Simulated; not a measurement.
**MnPt3: parallel and opposed starts**

Wanted: the moments of MnPt3 and the energy of each order that was tried.

Program: an electronic-structure code. Level of theory: LDA; plane-wave spin-polarised DFT, collinear, default PAW files, self-consistent single point. Results are calculated unless marked as measured.

In doubt: warnings of the run leave room for a lower electronic state (steps 3, 5), so energies may not be the lowest and differences between runs may mislead.

### Step 1. The starting structure

Symmetry: Pm-3m, No. 221, cubic system. The conventional cell has a = 3.900 Å, b = 3.900 Å, c = 3.900 Å, α = 90.00°, β = 90.00°, γ = 90.00°. Nearest to Mn lie 12 Pt at 2.76 Å. Nearest to Pt lie 4 Mn at 2.76 Å and 8 Pt at 2.76 Å. Farther neighbours are not listed.

### Step 2. Run 1 (ferro +)

The first start has every moment pointing the same way.

input.yaml reads:

```yaml
crystal:
  lattice:
    - [3.9, 0.0, 0.0]
    - [0.0, 3.9, 0.0]
    - [0.0, 0.0, 3.9]
  atoms:
    - { symbol: Mn, position: [0.0, 0.0, 0.0], spin: 3.5 }
    - { symbol: Pt, position: [0.0, 0.5, 0.5] }
    - { symbol: Pt, position: [0.5, 0.0, 0.5] }
    - { symbol: Pt, position: [0.5, 0.5, 0.0] }
magnetization:
  spin_polarized: true
kpoints:
  mp_grid: { grid: [12, 12, 12] }
hamiltonian:
  xc: lda
scf:
  occupations: { method: fermi_dirac, width: 0.1 }
checkpoint:
  write: ground.run
  compress: false
  write_wavefunctions: false
  write_every: 100000
```

Launch:

```bash
$ dft run input.yaml --threads 2 --pin off --max-ram 5120MiB --backend cpu --events-out ev --progress --plain --runs-dir out
```

Numbers of over 12 decimals in the logs are rounded to 6 here.

The program printed:

```text
Engine: dft, aarch64-unknown-linux-gnu
Pseudopotentials: kind: paw
Pseudopotential: Mn, paw, valence charge 15, recommended cutoff 420 eV (normal), Mn.paw
Pseudopotential: Pt, paw, valence charge 18, recommended cutoff 420 eV (normal), Pt.paw
Functional definition: SPW92
  exchange = slater_x
  correlation = pw_c
Crystal: 4 atoms, lattice volume = 59.319 Å³
Basis set: ecut = 420 eV, 1189 PW (Γ)
Bands: 44, of which v1, the nominal top of the filled ones, is band 35 counted from 1 (34 counted from 0)
Symmetry: 48 space group operations
Space group: Pm-3m (ITA 221), of the structure as read, at distance tolerance 3.9e-5 Å
Magnetic group: BNS 221.92 (UNI 1594), of the structure as read, at distance tolerance 3.9e-5 Å
k-points: 84 of 1728
Non-local potential: Mn, projectors of the file, l = 0: 3, l = 1: 2, l = 2: 3, l = 3: 1
Non-local potential: Pt, projectors of the file, l = 0: 3, l = 1: 2, l = 2: 2, l = 3: 1
PAW form: soft (Blöchl's): semilocal exchange-correlation on the pseudo side does not see the compensation charge
PAW frozen core: Mn, regenerated for the run's functional, and the local potential with it (the file was generated under x = pbe(κ = 0.804, μ = 0.219515), c = pbe(β = 0.066725))
PAW frozen core: Pt, regenerated for the run's functional, and the local potential with it (the file was generated under x = pbe(κ = 0.804, μ = 0.219515), c = pbe(β = 0.066725))
PAW one-centre angular grid: Mn, 590 points (default); XC on 64 Gauss nodes
PAW one-centre angular grid: Pt, 590 points (default); XC on 64 Gauss nodes
Initial density: superposition of atomic densities (chi_scale 0.1, normalization cell, long waves kept (reshape's long-wave potential 0.00 eV rms))
Starting moments: Σ|m| = 3.5 μB on 1 of 4 sites
Initial wavefunctions: pseudopotential atomic-orbital guess
Functional: x = slater, c = lda
SCF iter   1: F=—  HF=-40579.964215 eV  |F-HF|=—  |Δ(HF+E_count)|=         —  Δρ=1.02e-1 (↑9.27e-2 ↓1.02e-1)  dr2=3.29e1  dr2_m=1.12e-1  M=3.799 μB ∫|m|=3.847 μB  β_m=0.30  ethr=3.10e-3  ⟨swp⟩=5.7  Hψ=23679  notcnv=0  defer=44
Mixer restart at iter 1: flushing history
preconditioner: auto → Kerker (q_TF=auto, 2.798 Å⁻¹)  [metal: Δε(μ)=0.006 eV  Ē_g=8.104 eV  σ=0.100 eV  W_gap=0.01  n_scr=26 (ndim 8)  ℏωp=29.3 eV  f_vac=0.000  D(μ)=3.95/eV (n_scr^D=32)]
spin=Collinear: Kerker preconditioning applied to the charge; magnetization (m = ρ↑ − ρ↓) channel mixes plain (no charge-response kernel on spin).
SCF iter   2: F=—  HF=-40578.632961 eV  |F-HF|=—  |Δ(HF+E_count)|=    1.33e0  Δρ=5.21e-2 (↑4.55e-2 ↓5.21e-2)  dr2=8.70e0  dr2_m=1.12e-1  M=4.042 μB ∫|m|=4.113 μB  β_m=0.42  ethr=3.10e-3  ⟨swp⟩=3.0  Hψ=14332  notcnv=0  defer=164
SCF iter   3: F=—  HF=-40577.286138 eV  |F-HF|=—  |Δ(HF+E_count)|=    1.35e0  Δρ=1.71e-2 (↑1.71e-2 ↓1.56e-2)  dr2=8.39e-1  dr2_m=5.10e-2  M=4.137 μB ∫|m|=4.250 μB  β_m=0.50  ethr=3.10e-3  ⟨swp⟩=2.2  Hψ=12852  notcnv=0  defer=177
SCF iter   4: F=—  HF=-40577.117498 eV  |F-HF|=—  |Δ(HF+E_count)|=   1.69e-1  Δρ=9.98e-3 (↑7.43e-3 ↓9.98e-3)  dr2=1.05e-1  dr2_m=4.80e-3  M=4.130 μB ∫|m|=4.267 μB  β_m=0.69  ethr=1.22e-3  ⟨swp⟩=2.2  Hψ=10058  notcnv=0  defer=202
SCF iter   5: F=—  HF=-40577.170746 eV  |F-HF|=—  |Δ(HF+E_count)|=   5.32e-2  Δρ=6.23e-3 (↑2.03e-3 ↓6.23e-3)  dr2=3.31e-2  dr2_m=3.02e-3  M=4.111 μB ∫|m|=4.254 μB  β_m=0.85  ethr=1.53e-4  ⟨swp⟩=2.3  Hψ=13146  notcnv=0  defer=213
SCF iter   6: F=—  HF=-40577.181802 eV  |F-HF|=—  |Δ(HF+E_count)|=   1.11e-2  Δρ=2.93e-3 (↑4.86e-4 ↓2.93e-3)  dr2=7.34e-3  dr2_m=1.24e-3  M=4.109 μB ∫|m|=4.254 μB  β_m=0.92  ethr=4.80e-5  ⟨swp⟩=2.0  Hψ=9899  notcnv=0  defer=214
SCF iter   7: F=—  HF=-40577.181259 eV  |F-HF|=—  |Δ(HF+E_count)|=   5.43e-4  Δρ=1.14e-3 (↑1.14e-3 ↓6.99e-4)  dr2=1.31e-4  dr2_m=4.33e-4  M=4.117 μB ∫|m|=4.263 μB  β_m=0.96  ethr=1.06e-5  ⟨swp⟩=1.7  Hψ=8429  notcnv=0  defer=215
SCF iter   8: F=—  HF=-40577.181184 eV  |F-HF|=—  |Δ(HF+E_count)|=   7.49e-5  Δρ=9.08e-5 (↑8.58e-5 ↓9.08e-5)  dr2=1.79e-5  dr2_m=8.17e-8  M=4.116 μB ∫|m|=4.262 μB  β_m=0.98  ethr=1.90e-7  ⟨swp⟩=2.0  Hψ=10169  notcnv=0  defer=214
SCF iter   9: F=—  HF=-40577.181190 eV  |F-HF|=—  |Δ(HF+E_count)|=   5.83e-6  Δρ=5.28e-5 (↑5.28e-5 ↓2.37e-5)  dr2=3.60e-6  dr2_m=1.64e-7  M=4.116 μB ∫|m|=4.262 μB  β_m=0.99  ethr=2.60e-8  ⟨swp⟩=1.6  Hψ=8551  notcnv=0  defer=214
SCF iter  10: F=—  HF=-40577.181189 eV  |F-HF|=—  |Δ(HF+E_count)|=   4.78e-7  Δρ=1.13e-5 (↑9.02e-6 ↓1.13e-5)  dr2=2.80e-7  dr2_m=4.98e-9  M=4.116 μB ∫|m|=4.262 μB  β_m=1.00  ethr=5.22e-9  ⟨swp⟩=1.8  Hψ=8549  notcnv=0  defer=214
SCF iter  11: F=—  HF=-40577.181189 eV  |F-HF|=—  |Δ(HF+E_count)|=   6.21e-8  Δρ=7.63e-6 (↑7.63e-6 ↓4.88e-6)  dr2=1.06e-7  dr2_m=2.30e-9  M=4.116 μB ∫|m|=4.262 μB  β_m=1.00  ethr=4.06e-10  ⟨swp⟩=1.5  Hψ=7843  notcnv=0  defer=214
SCF iter  12: F=—  HF=-40577.181189 eV  |F-HF|=—  |Δ(HF+E_count)|=   6.66e-9  Δρ=3.44e-7 (↑3.35e-7 ↓3.44e-7)  dr2=4.70e-10  dr2_m=1.77e-12  M=4.116 μB ∫|m|=4.262 μB  β_m=1.00  ethr=1.54e-10  ⟨swp⟩=1.6  Hψ=8072  notcnv=0  defer=214
SCF iter  13: F=-40577.181189 eV  HF=-40577.181189 eV  |F-HF|=3.93e-10  |Δ(HF+E_count)|=  2.18e-11  Δρ=4.16e-7 (↑4.06e-7 ↓4.16e-7)  dr2=4.71e-10  dr2_m=8.47e-12  M=4.116 μB ∫|m|=4.262 μB  ethr=1.00e-12  ⟨swp⟩=1.3  Hψ=18724  notcnv=0
SCF 1 converged in 13 iterations: F = -40577.181189 eV  dr2 = 4.71e-10
  greatest PAW one-centre occupation: 1.003 electrons in one spin orbital (limit 2), on the Mn atom at site 0 (counted from 0), in its partial waves of l = 1
SCF converged after 13 iterations
Magnetization: 4.1160 μB (36.5580 up, 32.4420 down)
Absolute magnetization: 4.2636 μB (∫|ρ↑−ρ↓|, with the PAW one-centre terms)
Spin contamination: 0.2445 ħ² per cell (⟨S²⟩ above its minimum at these occupations)
Per-site moments (μB) at R_I (Å): [(3.638036, 1.137558), (0.143287, 1.137558), (0.143287, 1.137558), (0.143287, 1.137558)]
Free energy (F): -40577.181189 eV
Harris-Foulkes:  -40577.181189 eV  (|F-HF|=3.93e-10)
Internal energy: -40577.071722 eV  (E = F + TS)
E sigma→0 (E₀):  -40577.126456 eV
Entropy (-TS):   -0.109468 eV (-27.367 meV/atom)
Fermi energy:    21.085929 eV
--- Per-component energies (eV) ---
  E_band       = -653.004572
  E_kinetic    = 2216.286726
  E_local      = -6282.924483  (includes V_loc(G=0)·N_el)
  E_nonlocal   = 869.842922
  E_hartree    = 2391.968415
  E_xc         = -893.731045
  E_vxc        = -1053.071113  (∫ρ·V_xc dr)
  E_paw        = -28777.735666  (= ΣΔE_a)
  E_vpaw       = -1187.076214  (= ΣTr[D̂ρ^β])
  E_aug_tail   = 0.000483  (compensation charges beyond the density's cutoff)
  E_ewald      = -10102.554636
  E_core_change = 1.775561  (= ΣΔE_core)
  E_smearing   = -0.109468  (= −TS)
  E_closure    = -0.000000  (closes the sum)
  Σ components = -40577.181189   (vs F -40577.181189, Δ=0.00e0)
```

It took 19 s on 2 threads of Arm Neoverse V1, shared host; peak memory 0.56 GiB; 36 s of CPU time.

Reading the cycles: dr2 is the Hartree energy of the density residual (eV), the measure of convergence; HF is the Harris–Foulkes estimate of the energy, which meets the free energy F at convergence.

Site moment by atom:

```csv
atom,site moment (μB)
Mn1,3.64
Pt2,0.14
Pt3,0.14
Pt4,0.14
```

The run ends ferromagnetic, with moments up to 3.64 μB.

### Step 3. Run 2 (antiferro q=(1/2,1/2,1/2) +−)

Wavevectors q are in fractions of the reciprocal vectors of the first cell as typed.

Now an order with opposed moments, at the same cutoff and smearing.

The cell is doubled to 8 atoms to hold this order.

input.yaml, the sections that differ from step 2:

```yaml
crystal:
  lattice:
    - [7.8, 0.0, 0.0]
    - [3.9, 3.9, 0.0]
    - [3.9, 0.0, 3.9]
  atoms:
    - { symbol: Mn, position: [0.0, 0.0, 0.0], spin: 3.5 }
    - { symbol: Mn, position: [0.5, 0.0, 0.0], spin: -3.5 }
    - { symbol: Pt, position: [0.5, 0.5, 0.5] }
    - { symbol: Pt, position: [0.0, 0.5, 0.5] }
    - { symbol: Pt, position: [0.0, 0.0, 0.5] }
    - { symbol: Pt, position: [0.5, 0.0, 0.5] }
    - { symbol: Pt, position: [0.0, 0.5, 0.0] }
    - { symbol: Pt, position: [0.5, 0.5, 0.0] }
kpoints:
  mp_grid: { grid: [6, 12, 12] }
# magnetization, hamiltonian, scf, checkpoint: as in step 2
```

The program printed:

```text
[...]
Crystal: 8 atoms, lattice volume = 118.638 Å³
Basis set: ecut = 420 eV, 2277 PW (Γ)
Bands: 87, of which v1, the nominal top of the filled ones, is band 69 counted from 1 (68 counted from 0)
[... 1 set-up line as in the run before ...]
[...]
k-points: 44 of 864
[...]
Starting moments: Σ|m| = 7 μB on 2 of 8 sites
Starting magnetic order: antiferromagnet; a translation exchanges its spin sublattices: spin-degenerate at every k-point
[...]
SCF iter   1: F=—  HF=-81159.904300 eV  |F-HF|=—  |Δ(HF+E_count)|=         —  Δρ=9.89e-2 (↑9.89e-2 ↓9.89e-2)  dr2=6.73e1  dr2_m=2.90e-1  M=0.000 μB ∫|m|=7.187 μB  β_m=0.30  ethr=3.10e-3  ⟨swp⟩=4.8  Hψ=11666  notcnv=0  defer=122
[...]
SCF iter  12: F=-81154.037464 eV  HF=-81154.037464 eV  |F-HF|=7.55e-9  |Δ(HF+E_count)|=   1.51e-9  Δρ=1.20e-6 (↑1.20e-6 ↓1.20e-6)  dr2=8.13e-9  dr2_m=6.10e-11  M=0.000 μB ∫|m|=7.688 μB  ethr=9.74e-12  ⟨swp⟩=1.8  Hψ=10027  notcnv=0
SCF 1 converged in 12 iterations: F = -81154.037464 eV  dr2 = 8.13e-9
[...]
WARN: an SCF from ferromagnetic starting moments (-3.60, -3.60, 0.00, 0.00, 0.00, 0.00, 0.00, 0.00 Bohr magnetons, atom by atom) was not made, by what the run has read of turns of its moments that order reads lower: the deck asks for what bars it, or types moments that do (magnetization.spin_polarized, in the input reference, names some of the keys), or the run goes by scf.lower_state_search: light, the default, which as a rule tries one only behind a close that has lost an order of both signs, or on which an open d or half-filled 4f shell of a PAW file has lost a moment that was set nearer to Hund's than to what is left; [rest of the remark cut]
SCF converged after 12 iterations
Magnetization: 0.0000 μB (69.0000 up, 69.0000 down)
Absolute magnetization: 7.6841 μB (∫|ρ↑−ρ↓|, with the PAW one-centre terms)
[...]
Per-site moments (μB) at R_I (Å): [(3.574065, 1.137558), (-3.574065, 1.137558), (-3.145230946603556e-17, 1.137558), (1.7463332040281726e-17, 1.137558), (-4.189013798724494e-16, 1.137558), (4.2680398385773397e-16, 1.137558), (-4.623232103506284e-16, 1.137558), (4.557935723265879e-16, 1.137558)]
Free energy (F): -81154.037464 eV
[...]
Internal energy: -81153.739464 eV  (E = F + TS)
E sigma→0 (E₀):  -81153.888464 eV
Entropy (-TS):   -0.297999 eV (-37.250 meV/atom)
Fermi energy:    21.113920 eV
[...]
```

Run time: 30 s. Hardware: 2 threads; peak memory 0.84 GiB.

Site moment by atom:

```csv
atom,site moment (μB)
Mn1,3.57
Mn2,-3.57
Pt3,0.00
Pt4,0.00
Pt5,0.00
Pt6,0.00
Pt7,0.00
Pt8,0.00
```

The run ends antiferromagnetic, with moments up to 3.57 μB, 40.6 meV an atom above the first run in free energy.

### Step 4. Order 3, typed as antiferro q=(0,1/2,1/2) +−

The density is converged from the given moments; the state reached depends on that start.

The cell is doubled to 8 atoms to hold this order.

This run holds the same structure in another cell (a 7.800 → 3.900 Å, b 5.515 → 7.800 Å, α 60.0 → 45.0°, β 45.0 → 90.0°, γ 45.0 → 90.0°).

input.yaml, the sections that differ from step 3:

```yaml
crystal:
  lattice:
    - [3.9, 0.0, 0.0]
    - [0.0, 7.8, 0.0]
    - [0.0, 3.9, 3.9]
  atoms:
    - { symbol: Mn, position: [0.0, 0.0, 0.0], spin: 3.5 }
    - { symbol: Mn, position: [0.0, 0.5, 0.0], spin: -3.5 }
    - { symbol: Pt, position: [0.0, 0.0, 0.5] }
    - { symbol: Pt, position: [0.0, 0.5, 0.5] }
    - { symbol: Pt, position: [0.5, 0.75, 0.5] }
    - { symbol: Pt, position: [0.5, 0.25, 0.5] }
    - { symbol: Pt, position: [0.5, 0.25, 0.0] }
    - { symbol: Pt, position: [0.5, 0.75, 0.0] }
kpoints:
  mp_grid: { grid: [12, 6, 12] }
# magnetization, hamiltonian, scf, checkpoint: as in step 3
```

The program printed:

```text
[...]
Crystal: 8 atoms, lattice volume = 118.638 Å³
Basis set: ecut = 420 eV, 2321 PW (Γ)
Bands: 87, of which v1, the nominal top of the filled ones, is band 69 counted from 1 (68 counted from 0)
Symmetry: 16 space group operations
[...]
k-points: 112 of 864
[...]
Starting moments: Σ|m| = 7 μB on 2 of 8 sites
[...]
Free energy (F): -81154.323816 eV
[...]
Internal energy: -81154.087459 eV  (E = F + TS)
E sigma→0 (E₀):  -81154.205638 eV
Entropy (-TS):   -0.236357 eV (-29.545 meV/atom)
Fermi energy:    21.105749 eV
[...]
[key lines of the parts left out:]
SCF converged after 12 iterations
Magnetization: 0.0000 μB (69.0000 up, 69.0000 down)
```

Elapsed: 76 s, on 2 threads; peak memory 1.4 GiB.

Site moment by atom:

```csv
atom,site moment (μB)
Mn1,3.60
Mn2,-3.60
Pt3,0.00
Pt4,0.00
Pt5,0.00
Pt6,0.00
Pt7,0.00
Pt8,0.00
```

The run ends antiferromagnetic, with moments up to 3.60 μB, 4.82 meV an atom above the first run in free energy.

### Step 5. Run 4 (antiferro q=(0,0,1/2) +−)

A self-consistent run from these starting moments shows which magnetic state they lead to.

This order needs a doubled cell of 8 atoms.

This run holds the same structure in another cell (b 7.800 → 3.900 Å, c 5.515 → 7.800 Å, α 45.0 → 90.0°).

input.yaml, the sections that differ from step 4:

```yaml
crystal:
  lattice:
    - [3.9, 0.0, 0.0]
    - [0.0, 3.9, 0.0]
    - [0.0, 0.0, 7.8]
  atoms:
    - { symbol: Mn, position: [0.0, 0.0, 0.0], spin: 3.5 }
    - { symbol: Mn, position: [0.0, 0.0, 0.5], spin: -3.5 }
    - { symbol: Pt, position: [0.0, 0.5, 0.25] }
    - { symbol: Pt, position: [0.0, 0.5, 0.75] }
    - { symbol: Pt, position: [0.5, 0.0, 0.25] }
    - { symbol: Pt, position: [0.5, 0.0, 0.75] }
    - { symbol: Pt, position: [0.5, 0.5, 0.0] }
    - { symbol: Pt, position: [0.5, 0.5, 0.5] }
kpoints:
  mp_grid: { grid: [12, 12, 6] }
# magnetization, hamiltonian, scf, checkpoint: as in step 4
```

The program printed:

```text
[...]
Crystal: 8 atoms, lattice volume = 118.638 Å³
Basis set: ecut = 420 eV, 2355 PW (Γ)
Bands: 87, of which v1, the nominal top of the filled ones, is band 69 counted from 1 (68 counted from 0)
[... 1 set-up line as in the run before ...]
[...]
k-points: 112 of 864
[...]
Starting moments: Σ|m| = 7 μB on 2 of 8 sites
[...]
Free energy (F): -81154.312234 eV
[...]
Internal energy: -81154.052994 eV  (E = F + TS)
E sigma→0 (E₀):  -81154.182614 eV
Entropy (-TS):   -0.259240 eV (-32.405 meV/atom)
Fermi energy:    21.104528 eV
[...]
[key lines of the parts left out:]
SCF converged after 13 iterations
Magnetization: 0.0000 μB (69.0000 up, 69.0000 down)
```

Wall time 74 s (2 threads); peak memory 1.4 GiB; 2.4 min of CPU time.

The run ends antiferromagnetic, with moments up to 3.60 μB, 6.27 meV an atom above the first run in free energy.

### Step 6. The states side by side

Lowest of the starts tried; no proof of the ground state. Ranking, by row:

```csv
typed order,final state,order kept,energy over the lowest (meV an atom),energy (meV a magnetic atom),largest moment (μB),net moment (μB a cell),atoms
ferro +,ferromagnetic,yes,0,0,3.638,4.116,4
"antiferro q=(0,1/2,1/2) +-",antiferromagnetic,yes,4.82,19.28,3.596,0,8
"antiferro q=(0,0,1/2) +-",antiferromagnetic,yes,6.268,25.07,3.598,0,8
"antiferro q=(1/2,1/2,1/2) +-",antiferromagnetic,yes,40.61,162.5,3.574,0,8
```

### Step 7. Check by the couplings

Couplings from a run on the lowest state (constrained moments), the nearest shells, then any above a tenth of the largest J:

```csv
pair,distance (Å),mean J (meV),range within the shell (meV)
Mn–Mn,3.90,8.17,0
Mn–Mn,5.52,-2.51,0
Mn–Mn,6.75,2.08,0
Mn–Mn,7.80,-0.787,0
Mn–Mn,8.72,0.156,0
Mn–Mn,9.55,0.160,0
```

With E = −Σ J e·e over ordered pairs, summed pair by pair out to 11.03 Å, the orders cost (meV a magnetic atom):

```csv
typed order,self-consistent,from the couplings
ferro +,0.0,0.0
"antiferro q=(0,1/2,1/2) +-",19.3,35.2
"antiferro q=(0,0,1/2) +-",25.1,33.3
"antiferro q=(1/2,1/2,1/2) +-",162.5,138.7
```

### Step 8. What came out

```json
{"lowest state found": "ferromagnetic (typed ferro +)", "largest site moment in that state": "3.64 μB", "net moment a cell in that state": "4.12 μB", "next state": "antiferromagnetic, 19.3 meV a magnetic atom higher"}
```

Of the runs that finished, the ferromagnetic state from the start «ferro +» lies lowest, with moments up to 3.64 μB, 19 meV a magnetic atom below the next, an antiferromagnetic state. The moments on Mn change by no more than 2 % between the orders, so they keep their size. The couplings rank the orders otherwise than the self-consistent runs; why was not tested. These are free energies at a smearing of 0.1 eV; extrapolated to zero width the step to the next state is 23.6 meV a magnetic atom.

**Limits.** Only free energies at a smearing of 0.1 eV are compared; with states at the Fermi level the differences shift at zero width. Only 4 distinct collinear end states were compared; further patterns, canted and longer-period orders are not in the ranking. The cell is a database entry; whether it is the phase that this substance takes at low temperature was not checked, so the results belong to this structure alone.

[Logs and program files are shortened in this print: banners, set-up blocks, solver, clock and traceback lines can be left out without a mark of their own.]

[Logs are printed without paths, hosts, clocks, repeated set-up lines and the standing remarks that a program may print on its own settings, such as how far it seeks lower states.]

[Hosts, paths, dates, database ids (printed as entryN), source tags and the programs' standing remarks are cut or masked in the printed files.]

[Where a cell is said to come from a database of computed structures, the database is the Materials Project.]
